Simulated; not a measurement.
**Au_Al (−1) in a 72-atom cell of AlN (P6_3mc)**

Aim: the structure, spin and electronic states of Au_Al in AlN (P6_3mc) with charge −1. The model is a cell of 72 host atoms with 1 Al taken out and 1 Au put in.

Calculated with an electronic-structure code; plane-wave PAW DFT, r2SCAN; relaxation and single points of a defect supercell at fixed charge in a uniform background.

## Step 1: Starting point

The cell holds 72 atoms: 35 Al, 36 N and 1 Au. Cell: a = 9.320 Å, b = 9.320 Å, c = 9.956 Å, α = 90.0°, β = 90.0°, γ = 120.0°. It derives from AlN (space group P6_3mc). Nearest the centre at fractional (0.444, 0.556, 0.500): Au34 at 0.00 Å, N11 at 1.89 Å, N43 at 1.89 Å, N35 at 1.89 Å, N40 at 1.90 Å, Al9 at 3.07 Å, Al13 at 3.07 Å, Al41 at 3.07 Å. The cell carries charge −1.

Structure file:

```xyz
72
Lattice="9.3196 0.0000 0.0000 -4.6598 8.0710 0.0000 0.0000 0.0000 9.9565" Properties=species:S:1:pos:R:3 pbc="T T T"
Al    1.5533    0.8968    2.4852
Al    0.0000    1.7936    4.9743
N     1.5533    0.8968    4.3848
N     0.0000    1.7936    1.8957
Al    1.5533    0.8968    7.4634
Al    0.0000    1.7936    9.9525
N     1.5533    0.8968    9.3631
N     0.0000    1.7936    6.8739
Al    0.0000    3.5871    2.4852
Al   -1.5533    4.4839    4.9743
N     0.0000    3.5871    4.3848
N    -1.5533    4.4839    1.8957
Al    0.0000    3.5871    7.4634
Al   -1.5533    4.4839    9.9525
N     0.0000    3.5871    9.3631
N    -1.5533    4.4839    6.8739
Al   -1.5533    6.2774    2.4852
Al   -3.1065    7.1742    4.9743
N    -1.5533    6.2774    4.3848
N    -3.1065    7.1742    1.8957
Al   -1.5533    6.2774    7.4634
Al   -3.1065    7.1742    9.9525
N    -1.5533    6.2774    9.3631
N    -3.1065    7.1742    6.8739
Al    4.6598    0.8968    2.4852
Al    3.1065    1.7936    4.9743
N     4.6598    0.8968    4.3848
N     3.1065    1.7936    1.8957
Al    4.6598    0.8968    7.4634
Al    3.1065    1.7936    9.9525
N     4.6598    0.8968    9.3631
N     3.1065    1.7936    6.8739
Al    3.1065    3.5871    2.4852
Au    1.5533    4.4839    4.9743
N     3.1065    3.5871    4.3848
N     1.5533    4.4839    1.8957
Al    3.1065    3.5871    7.4634
Al    1.5533    4.4839    9.9525
N     3.1065    3.5871    9.3631
N     1.5533    4.4839    6.8739
Al    1.5533    6.2774    2.4852
Al    0.0000    7.1742    4.9743
N     1.5533    6.2774    4.3848
N     0.0000    7.1742    1.8957
Al    1.5533    6.2774    7.4634
Al    0.0000    7.1742    9.9525
N     1.5533    6.2774    9.3631
N     0.0000    7.1742    6.8739
Al    7.7663    0.8968    2.4852
Al    6.2130    1.7936    4.9743
N     7.7663    0.8968    4.3848
N     6.2130    1.7936    1.8957
Al    7.7663    0.8968    7.4634
Al    6.2130    1.7936    9.9525
N     7.7663    0.8968    9.3631
N     6.2130    1.7936    6.8739
Al    6.2130    3.5871    2.4852
Al    4.6598    4.4839    4.9743
N     6.2130    3.5871    4.3848
N     4.6598    4.4839    1.8957
Al    6.2130    3.5871    7.4634
Al    4.6598    4.4839    9.9525
N     6.2130    3.5871    9.3631
N     4.6598    4.4839    6.8739
Al    4.6598    6.2774    2.4852
Al    3.1065    7.1742    4.9743
N     4.6598    6.2774    4.3848
N     3.1065    7.1742    1.8957
Al    4.6598    6.2774    7.4634
Al    3.1065    7.1742    9.9525
N     4.6598    6.2774    9.3631
N     3.1065    7.1742    6.8739
```

The host's dielectric constants go in as inputs: (4.49, 4.49, 4.72) for the electrons alone, (8.15, 8.15, 9.65) with the ions, computed on the host (DFPT, PBEsol, on the r2SCAN cell), and a cell off the functional's own equilibrium shifts the ionic part.

The cell's shortest repeat is 9.3 Å.

Spin is on, and the cell's moment is fixed at 1 μB.

## Step 2: Relaxation, r2SCAN

Each atom starts 0.05 Å or so off its site in a random direction: a symmetric start keeps its symmetry, and would miss off-centre moves and Jahn–Teller distortions. Forces are taken at one point at (¼, ¼, ¼). The cell holds 1 electron more than the neutral one, with a uniform background that keeps it neutral on the whole. The electron count is odd, so at least one spin is unpaired; this run locks the moment at 1 μB.

Contents of qm1_M1.relax/input.yaml:

```yaml
crystal:
  lattice:
    - [9.31956554, 9.0e-08, 0.0]
    - [-4.65978284, 8.07098046, 0.0]
    - [0.0, 0.0, 9.95647772]
  atoms:
    - { symbol: Al, position: [0.22222222, 0.11111111, 0.24960167] }
    - { symbol: Al, position: [0.11111111, 0.22222222, 0.49960167] }
    - { symbol: "N", position: [0.22222222, 0.11111111, 0.44039833] }
    - { symbol: "N", position: [0.11111111, 0.22222222, 0.19039833] }
    - { symbol: Al, position: [0.22222222, 0.11111111, 0.74960167] }
    - { symbol: Al, position: [0.11111111, 0.22222222, 0.99960167] }
    - { symbol: "N", position: [0.22222222, 0.11111111, 0.94039833] }
    - { symbol: "N", position: [0.11111111, 0.22222222, 0.69039833] }
    - { symbol: Al, position: [0.22222222, 0.44444444, 0.24960167] }
    - { symbol: Al, position: [0.11111111, 0.55555556, 0.49960167] }
    - { symbol: "N", position: [0.22222222, 0.44444444, 0.44039833] }
    - { symbol: "N", position: [0.11111111, 0.55555556, 0.19039833] }
    - { symbol: Al, position: [0.22222222, 0.44444444, 0.74960167] }
    - { symbol: Al, position: [0.11111111, 0.55555556, 0.99960167] }
    - { symbol: "N", position: [0.22222222, 0.44444444, 0.94039833] }
    - { symbol: "N", position: [0.11111111, 0.55555556, 0.69039833] }
    - { symbol: Al, position: [0.22222222, 0.77777778, 0.24960167] }
    - { symbol: Al, position: [0.11111111, 0.88888889, 0.49960167] }
    - { symbol: "N", position: [0.22222222, 0.77777778, 0.44039833] }
    - { symbol: "N", position: [0.11111111, 0.88888889, 0.19039833] }
    - { symbol: Al, position: [0.22222222, 0.77777778, 0.74960167] }
    - { symbol: Al, position: [0.11111111, 0.88888889, 0.99960167] }
    - { symbol: "N", position: [0.22222222, 0.77777778, 0.94039833] }
    - { symbol: "N", position: [0.11111111, 0.88888889, 0.69039833] }
    - { symbol: Al, position: [0.55555556, 0.11111111, 0.24960167] }
    - { symbol: Al, position: [0.44444444, 0.22222222, 0.49960167] }
    - { symbol: "N", position: [0.55555556, 0.11111111, 0.44039833] }
    - { symbol: "N", position: [0.44444444, 0.22222222, 0.19039833] }
    - { symbol: Al, position: [0.55555556, 0.11111111, 0.74960167] }
    - { symbol: Al, position: [0.44444444, 0.22222222, 0.99960167] }
    - { symbol: "N", position: [0.55555556, 0.11111111, 0.94039833] }
    - { symbol: "N", position: [0.44444444, 0.22222222, 0.69039833] }
    - { symbol: Al, position: [0.55555556, 0.44444444, 0.24960167] }
    - { symbol: Au, position: [0.44444444, 0.55555556, 0.49960167] }
    - { symbol: "N", position: [0.55555556, 0.44444444, 0.44039833] }
    - { symbol: "N", position: [0.44444444, 0.55555556, 0.19039833] }
    - { symbol: Al, position: [0.55555556, 0.44444444, 0.74960167] }
    - { symbol: Al, position: [0.44444444, 0.55555556, 0.99960167] }
    - { symbol: "N", position: [0.55555556, 0.44444444, 0.94039833] }
    - { symbol: "N", position: [0.44444444, 0.55555556, 0.69039833] }
    - { symbol: Al, position: [0.55555556, 0.77777778, 0.24960167] }
    - { symbol: Al, position: [0.44444444, 0.88888889, 0.49960167] }
    - { symbol: "N", position: [0.55555556, 0.77777778, 0.44039833] }
    - { symbol: "N", position: [0.44444444, 0.88888889, 0.19039833] }
    - { symbol: Al, position: [0.55555556, 0.77777778, 0.74960167] }
    - { symbol: Al, position: [0.44444444, 0.88888889, 0.99960167] }
    - { symbol: "N", position: [0.55555556, 0.77777778, 0.94039833] }
    - { symbol: "N", position: [0.44444444, 0.88888889, 0.69039833] }
    - { symbol: Al, position: [0.88888889, 0.11111111, 0.24960167] }
    - { symbol: Al, position: [0.77777778, 0.22222222, 0.49960167] }
    - { symbol: "N", position: [0.88888889, 0.11111111, 0.44039833] }
    - { symbol: "N", position: [0.77777778, 0.22222222, 0.19039833] }
    - { symbol: Al, position: [0.88888889, 0.11111111, 0.74960167] }
    - { symbol: Al, position: [0.77777778, 0.22222222, 0.99960167] }
    - { symbol: "N", position: [0.88888889, 0.11111111, 0.94039833] }
    - { symbol: "N", position: [0.77777778, 0.22222222, 0.69039833] }
    - { symbol: Al, position: [0.88888889, 0.44444444, 0.24960167] }
    - { symbol: Al, position: [0.77777778, 0.55555556, 0.49960167] }
    - { symbol: "N", position: [0.88888889, 0.44444444, 0.44039833] }
    - { symbol: "N", position: [0.77777778, 0.55555556, 0.19039833] }
    - { symbol: Al, position: [0.88888889, 0.44444444, 0.74960167] }
    - { symbol: Al, position: [0.77777778, 0.55555556, 0.99960167] }
    - { symbol: "N", position: [0.88888889, 0.44444444, 0.94039833] }
    - { symbol: "N", position: [0.77777778, 0.55555556, 0.69039833] }
    - { symbol: Al, position: [0.88888889, 0.77777778, 0.24960167] }
    - { symbol: Al, position: [0.77777778, 0.88888889, 0.49960167] }
    - { symbol: "N", position: [0.88888889, 0.77777778, 0.44039833] }
    - { symbol: "N", position: [0.77777778, 0.88888889, 0.19039833] }
    - { symbol: Al, position: [0.88888889, 0.77777778, 0.74960167] }
    - { symbol: Al, position: [0.77777778, 0.88888889, 0.99960167] }
    - { symbol: "N", position: [0.88888889, 0.77777778, 0.94039833] }
    - { symbol: "N", position: [0.77777778, 0.88888889, 0.69039833] }
  host:
    repeats: [3, 3, 2]
    atoms:
      - { symbol: Al, position: [0.66666667, 0.33333333, 0.49920333] }
      - { symbol: Al, position: [0.33333333, 0.66666667, 0.99920333] }
      - { symbol: "N", position: [0.66666667, 0.33333333, 0.88079667] }
      - { symbol: "N", position: [0.33333333, 0.66666667, 0.38079667] }
total_charge: -1
basis:
  ecutwfc: 500
  xc_grid: 2
hamiltonian:
  xc: r2scan
  pseudopotentials: { kind: paw, paw: { folder: soft_1 } }
kpoints:
  mp_grid: { grid: [1, 1, 1], shift: [0.25, 0.25, 0.25] }
magnetization:
  spin_polarized: true
  initial_magnetization: 1
  spin_locking: { lock_magnetization: hard }
scf:
  occupations: { method: fixed }
  max_iter: 60
output:
  forces: true
  charged_corrections:
    epsilon: [4.49, 4.49, 4.72]
    static_epsilon: [8.15, 8.15, 9.65]
    defect_position: [0.444444, 0.555556, 0.499602]
relax:
  f_tol: 0.02
  max_steps: 80
  random_displacement: { amplitude: 0.05, seed: 357 }
checkpoint:
  write: "../qm1_M1.relax.run"
  compress: false
  write_wavefunctions: true
  write_every: 100000
```

Launch:

```
$ dft run input.yaml --threads 4 --pin off --max-ram 15073MiB --backend cpu --events-out ev --progress --plain --runs-dir out
```

Numbers of over 12 decimals in the logs are rounded to 6 here.

What it wrote:

```text
[... repeated set-up lines and file paths are left out, and long positions are rounded to six places ...]
Warning: This run holds its total moment fixed (magnetization.spin_locking.lock_magnetization: hard) and mixes its density by anderson or broyden (scf.mixing.algorithm, typed or taken by auto). [...]
Engine: dft, aarch64-unknown-linux-gnu
Pseudopotentials: kind: paw
Pseudopotential: Al, paw, valence charge 3, recommended cutoff 500 eV (meta_gga), soft_1/Al.paw
Pseudopotential: N, paw, valence charge 5, recommended cutoff 500 eV (meta_gga), soft_1/N.paw
Pseudopotential: Au, paw, valence charge 19, recommended cutoff 500 eV (meta_gga), soft_1/Au.paw
Functional definition: r2SCAN
  parameter k0 = 0.174
  parameter k1 = 0.065
  parameter a1 = 4.9479
  exchange = r2scan_x(k0 = k0, k1 = k1, a1 = a1)
  correlation = r2scan_c
Crystal: 72 atoms, lattice volume = 748.907 Å³
Basis set: ecut = 500 eV, 18913 PW (Γ), exchange–correlation on 144×144×150 points (8 copies of the dense FFT grid, shifted against one another)
Bands: 225, of which v1, the nominal top of the filled ones, is band 153 counted from 1 (152 counted from 0)
Symmetry: 1 space group operations
k-points: 1
Non-local potential: Al, projectors of the file, l = 0: 2, l = 1: 2, l = 2: 1
Non-local potential: N, projectors of the file, l = 0: 2, l = 1: 2, l = 2: 1
Non-local potential: Au, projectors of the file, l = 0: 3, l = 1: 2, l = 2: 2, l = 3: 1
PAW form: soft (Blöchl's): semilocal exchange-correlation on the pseudo side does not see the compensation charge
PAW frozen core: Al, regenerated for the run's functional (the file was generated under x = pbe(κ = 0.804, μ = 0.219515), c = pbe(β = 0.066725))
PAW frozen core: N, regenerated for the run's functional (the file was generated under x = pbe(κ = 0.804, μ = 0.219515), c = pbe(β = 0.066725))
PAW frozen core: Au, regenerated for the run's functional (the file was generated under x = pbe(κ = 0.804, μ = 0.219515), c = pbe(β = 0.066725))
PAW one-centre angular grid: Al, 302 points (default); XC on 160 Gauss nodes
PAW one-centre angular grid: N, 302 points (default); XC on 160 Gauss nodes
PAW one-centre angular grid: Au, 590 points (default); XC on 160 Gauss nodes
Initial density: superposition of atomic densities (chi_scale 0.1, normalization cell, long waves kept (reshape's long-wave potential 0.05 eV rms))
Starting moments: Σ|m| = 1 μB on 72 of 72 sites
Initial wavefunctions: pseudopotential atomic-orbital guess
Functional: x = r2scan, c = r2scan; τ floored in thin density (d = 2e-4 eV/Å³)
SCF iter   1: F=—  HF=-46062.010462 eV  |F-HF|=—  |Δ(HF+E_count)|=         —  Δρ=6.74e-2 (↑6.51e-2 ↓6.74e-2)  dr2=1.62e2  dr2_τ=4.84e0  dr2_m=2.51e-1  M=1.000 μB ∫|m|=1.010 μB  β_m=1.20  ethr=3.10e-3  ⟨swp⟩=6.0  Hψ=1692  notcnv=0  defer=134
preconditioner: auto → Resta (q_TF=auto, 2.349 Å⁻¹)  ε∞=3.4  [insulator: Δε(μ)=0.200 eV  Ē_g=15.032 eV  n_scr=162 (ndim 8)  ℏωp=23.4 eV  f_vac=0.000  ε∞_Penn≈3.4]
spin=Collinear: Resta preconditioning applied to the charge; magnetization (m = ρ↑ − ρ↓) channel mixes plain (no charge-response kernel on spin).
SCF iter   2: F=—  HF=-46030.894073 eV  |F-HF|=—  |Δ(HF+E_count)|=    3.11e1  Δρ=3.47e-2 (↑3.47e-2 ↓3.43e-2)  dr2=4.37e1  dr2_τ=3.79e-1  dr2_m=8.55e-3  M=1.000 μB ∫|m|=1.100 μB  β_m=1.20  ethr=3.10e-3  ⟨swp⟩=3.0  Hψ=787  notcnv=0  defer=139  κ⁻¹=1.0e0(r=1)
SCF iter   3: F=—  HF=-46026.663554 eV  |F-HF|=—  |Δ(HF+E_count)|=    4.23e0  Δρ=1.76e-2 (↑1.76e-2 ↓1.76e-2)  dr2=5.86e0  dr2_τ=5.95e-2  dr2_m=2.43e-3  M=1.000 μB ∫|m|=1.132 μB  β_m=1.20  ethr=3.10e-3  ⟨swp⟩=2.0  Hψ=765  notcnv=0  defer=137  κ⁻¹=6.4e-2(r=2)
SCF iter   4: F=—  HF=-46027.271595 eV  |F-HF|=—  |Δ(HF+E_count)|=   6.08e-1  Δρ=1.16e-2 (↑1.16e-2 ↓1.16e-2)  dr2=2.03e0  dr2_τ=2.92e-2  dr2_m=4.65e-4  M=1.000 μB ∫|m|=1.132 μB  β_m=1.20  ethr=1.92e-3  ⟨swp⟩=2.0  Hψ=472  notcnv=0  defer=139  κ⁻¹=6.5e-3(r=3)
SCF iter   5: F=—  HF=-46027.458795 eV  |F-HF|=—  |Δ(HF+E_count)|=   1.87e-1  Δρ=1.82e-3 (↑1.69e-3 ↓1.82e-3)  dr2=5.73e-2  dr2_τ=1.08e-3  dr2_m=5.89e-4  M=1.000 μB ∫|m|=1.123 μB  β_m=1.20  ethr=6.67e-4  ⟨swp⟩=2.0  Hψ=325  notcnv=0  defer=139  κ⁻¹=1.8e-4(r=4)
SCF iter   6: F=—  HF=-46027.461474 eV  |F-HF|=—  |Δ(HF+E_count)|=   2.68e-3  Δρ=8.59e-4 (↑8.59e-4 ↓7.94e-4)  dr2=1.08e-2  dr2_τ=2.36e-4  dr2_m=4.00e-4  M=1.000 μB ∫|m|=1.123 μB  β_m=1.20  ethr=1.88e-5  ⟨swp⟩=2.5  Hψ=623  notcnv=0  defer=141  κ⁻¹=1.2e-4(r=5)
SCF iter   7: F=—  HF=-46027.463458 eV  |F-HF|=—  |Δ(HF+E_count)|=   1.98e-3  Δρ=5.49e-4 (↑5.42e-4 ↓5.49e-4)  dr2=4.87e-3  dr2_τ=7.27e-5  dr2_m=2.07e-5  M=1.000 μB ∫|m|=1.123 μB  β_m=1.20  ethr=3.56e-6  ⟨swp⟩=2.0  Hψ=624  notcnv=0  defer=141  κ⁻¹=1.4e-5(r=6)
SCF iter   8: F=—  HF=-46027.463394 eV  |F-HF|=—  |Δ(HF+E_count)|=   6.49e-5  Δρ=2.28e-4 (↑2.24e-4 ↓2.28e-4)  dr2=8.11e-4  dr2_τ=2.05e-5  dr2_m=1.22e-5  M=1.000 μB ∫|m|=1.124 μB  β_m=1.20  ethr=1.60e-6  ⟨swp⟩=2.0  Hψ=688  notcnv=0  defer=141  κ⁻¹=5.1e-6(r=7)
SCF iter   9: F=—  HF=-46027.463642 eV  |F-HF|=—  |Δ(HF+E_count)|=   2.49e-4  Δρ=1.05e-4 (↑1.05e-4 ↓9.00e-5)  dr2=1.66e-4  dr2_τ=2.50e-6  dr2_m=1.38e-6  M=1.000 μB ∫|m|=1.124 μB  β_m=1.20  ethr=2.66e-7  ⟨swp⟩=2.0  Hψ=621  notcnv=0  defer=141  κ⁻¹=8.8e-7(r=8)
[...]
relax step  13: F+E_penalty+E_count = -46033.81003266 eV  Δ(F+E_penalty+E_count) = -1.161e-8 eV  max|allowed force component| = 8.101e-3 eV/Å  Δτ_max = 0.0000 Å  (2 SCF iters, accepted)
NSCF: frozen V_eff on 1 k-points
the band table was solved once a step of the walk had ended and its energy, with any forces and stress, was formed, with the checks that follow a solve (2424 applications of the Hamiltonian). They found nothing against the state; [...]
iter 1 solved again at ethr=1.07e-11 eV; its pass at ethr=3.10e-3 eV (dr2=3.27e-8 eV) is discarded
SCF iter   1: F=—  HF=-46033.810033 eV  |F-HF|=—  |Δ(HF+E_count)|=         —  Δρ=1.32e-6 (↑1.26e-6 ↓1.32e-6)  dr2=3.27e-8  dr2_τ=3.60e-10  dr2_m=3.80e-10  M=1.000 μB ∫|m|=1.167 μB  β_m=1.20  ethr=1.07e-11  ⟨swp⟩=1.0  Hψ=1250  notcnv=0
SCF iter   2: F=-46033.810033 eV  HF=-46033.810033 eV  |F-HF|=5.66e-9  |Δ(HF+E_count)|=   5.08e-9  Δρ=9.54e-7 (↑9.39e-7 ↓9.54e-7)  dr2=1.82e-8  dr2_τ=1.78e-10  dr2_m=4.39e-11  M=1.000 μB ∫|m|=1.167 μB  ethr=1.07e-11  ⟨swp⟩=2.5  Hψ=764  notcnv=0
SCF 14 converged in 2 iterations: F = -46033.810033 eV  dr2 = 1.82e-8
NSCF: frozen V_eff on 1 k-points
the band table was solved once a step of the walk had ended and its energy, with any forces and stress, was formed, with the checks that follow a solve (1621 applications of the Hamiltonian). They found nothing against the state; [...]
SCF converged after 2 iterations
Stability not checked: this state was not tested for a lower state beside it, because the mixer in use, unlike msr1, does not test its closes by its own steps (another_mixer; see scf.mixing.algorithm and scf.lower_state_search)
Magnetization: 1.0000 μB (153.0000 up, 152.0000 down)
Absolute magnetization: 1.1686 μB (∫|ρ↑−ρ↓|, with the PAW one-centre terms)
Spin contamination: 0.0044 ħ² per cell (⟨S²⟩ above its minimum at these occupations)
Per-site moments (μB) at R_I (Å): [(3.737415310513479e-5, 0.776276), (-2.2382602434806727e-6, 0.744355), (-9.020255180930993e-5, 0.775849), [... 69 left out ...]
Free energy (F): -46033.810033 eV
Harris-Foulkes:  -46033.810033 eV  (|F-HF|=5.66e-9)
Internal energy: -46033.810033 eV  (E = F + TS)
E sigma→0 (E₀):  -46033.810033 eV
Fermi energy:    8.673052 (↑ 8.589271, ↓ 8.673052) eV
--- Per-component energies (eV) ---
  E_band       = 53.482941
  E_kinetic    = 6257.443710
  E_local      = -11215.924136  (includes V_loc(G=0)·N_el)
  E_nonlocal   = 1667.133545
  E_hartree    = 4457.287832
  E_xc         = -3648.729407
  E_vxc        = -4519.637933  (∫ρ·V_xc dr)
  E_paw        = -31062.598165  (= ΣΔE_a)
  E_vpaw       = -1296.127580  (= ΣTr[D̂ρ^β])
  E_aug_tail   = 0.000401  (compensation charges beyond the density's cutoff)
  E_vtau       = 246.018809  (kinetic-family band-sum trace: ∫τ·v_τ [+ j·A + Jᵃ·Aᵃ] dr)
  E_ewald      = -12485.079248
  E_core_change = -3.344564  (= ΣΔE_core)
  E_smearing   = -0.000000  (= −TS)
  E_closure    = -0.000000  (closes the sum)
  E_deformation_potential = -17.481612  (in the stress; not in F)
  Σ components = -46033.810033   (vs F -46033.810033, Δ=0.00e0)
--- Forces (eV/Å), atoms counted from 1 ---
  atom   1  Al    -0.00027572    -0.00189201     0.00045303
  atom   2  Al     0.00119515    -0.00334510     0.00294588
  [... 6 atoms left out ...]
  atom   9  Al    -0.00081913     0.00212378    -0.00010156
  [... 1 atom left out ...]
  atom  11  N     -0.00702853     0.00300415    -0.00567042
  [... 1 atom left out ...]
  atom  13  Al    -0.00283417    -0.00152533     0.00125166
  [... 20 atoms left out ...]
  atom  34  Au    -0.00215615     0.00619196    -0.00196049
  atom  35  N      0.00393578     0.00021779    -0.00077590
  [... 1 atom left out ...]
  atom  37  Al     0.00211414    -0.00211020     0.00307518
  [... 2 atoms left out ...]
  atom  40  N      0.00099587     0.00239757     0.00455774
  atom  41  Al    -0.00187500     0.00050842     0.00258858
  [... 1 atom left out ...]
  atom  43  N     -0.00395110    -0.00806304     0.00172518
  [... 1 atom left out ...]
  atom  45  Al    -0.00065953     0.00310208     0.00035938
  [... 27 atoms left out ...]
  max |Σ_I F_I| component: 4.05e-3 eV/Å
--- Charged-cell corrections in eV (Makov–Payne, q = -1.000 e, ε = [8.150, 8.150, 9.650]) ---
  F (periodic)     = -46033.810033  (uncorrected; the corrections below are reported, never added to it)
  E_corr1          = +0.262777  (monopole, q²α_M/2ε̄L, of the cell on which ε is isotropic)
  F Makov-Payne    = -46033.547255  (F + E_corr1; no measured alignment; for a localised charge, not one spread in a band: unchecked)
  no potential alignment in this run, which stands beside a crystal: run the host's input off dft write-host-input, and read the two finished runs by dft place-levels (neither reads a slab, a wire or a sheet, whose cell leaves a vacuum)
--- Band table (eV) ---
  k-point 0 ↑: bands = ["-98.4731", "-49.6212", "-49.2337", "-49.0248", [... 217 left out ...] "18.1428", "18.2691", "18.3816", "18.5191"]
  k-point 0 ↓: bands = ["-98.2084", "-49.0824", "-48.9621", "-48.8792", [... 217 left out ...] "18.1539", "18.3085", "18.4002", "18.5319"]
--- Relaxed structure (13 steps of the walk, 13 accepted, 0 SCFs on fresh bases) ---
  F+E_penalty+E_count = -46033.81003266 eV   max|allowed force component| = 8.101e-3 eV/Å
  atoms:
    - { symbol: Al, position: [0.221905, 0.110693, 0.249637] }
    - { symbol: Al, position: [0.108672, 0.218941, 0.500088] }
    [... 6 atoms left out ...]
    - { symbol: Al, position: [0.218296, 0.441674, 0.247546] }
    [... 1 atom left out ...]
    - { symbol: N, position: [0.184948, 0.423549, 0.431209] }
    [... 1 atom left out ...]
    - { symbol: Al, position: [0.218034, 0.442489, 0.752468] }
    [... 20 atoms left out ...]
    - { symbol: Au, position: [0.438598, 0.560757, 0.500904] }
    - { symbol: N, position: [0.570266, 0.428869, 0.430990] }
    [... 1 atom left out ...]
    - { symbol: Al, position: [0.556286, 0.442921, 0.751592] }
    [... 2 atoms left out ...]
    - { symbol: N, position: [0.443397, 0.555805, 0.717635] }
    - { symbol: Al, position: [0.557576, 0.780950, 0.247511] }
    [... 1 atom left out ...]
    - { symbol: N, position: [0.575805, 0.814469, 0.431156] }
    [... 1 atom left out ...]
    - { symbol: Al, position: [0.556734, 0.781176, 0.752461] }
    [... 27 atoms left out ...]
```

It took 5.5 min on 4 threads of Arm Neoverse V2, shared host; peak memory 2.8 GiB.

(Continued in part 2 of 2.)

[Logs are printed without paths, hosts, clocks, repeated set-up lines and the standing remarks that a program may print on its own settings, such as how far it seeks lower states.]

[Hosts, paths, dates, database ids (printed as entryN), source tags and the programs' standing remarks are cut or masked in the printed files.]

[A defect's name tells the site on which it was built; relaxed atoms can leave that site.]

[For some hosts the program warned that the k-mesh of the response run may be too coarse for force constants and the static dielectric constant; such warnings are not shown here.]
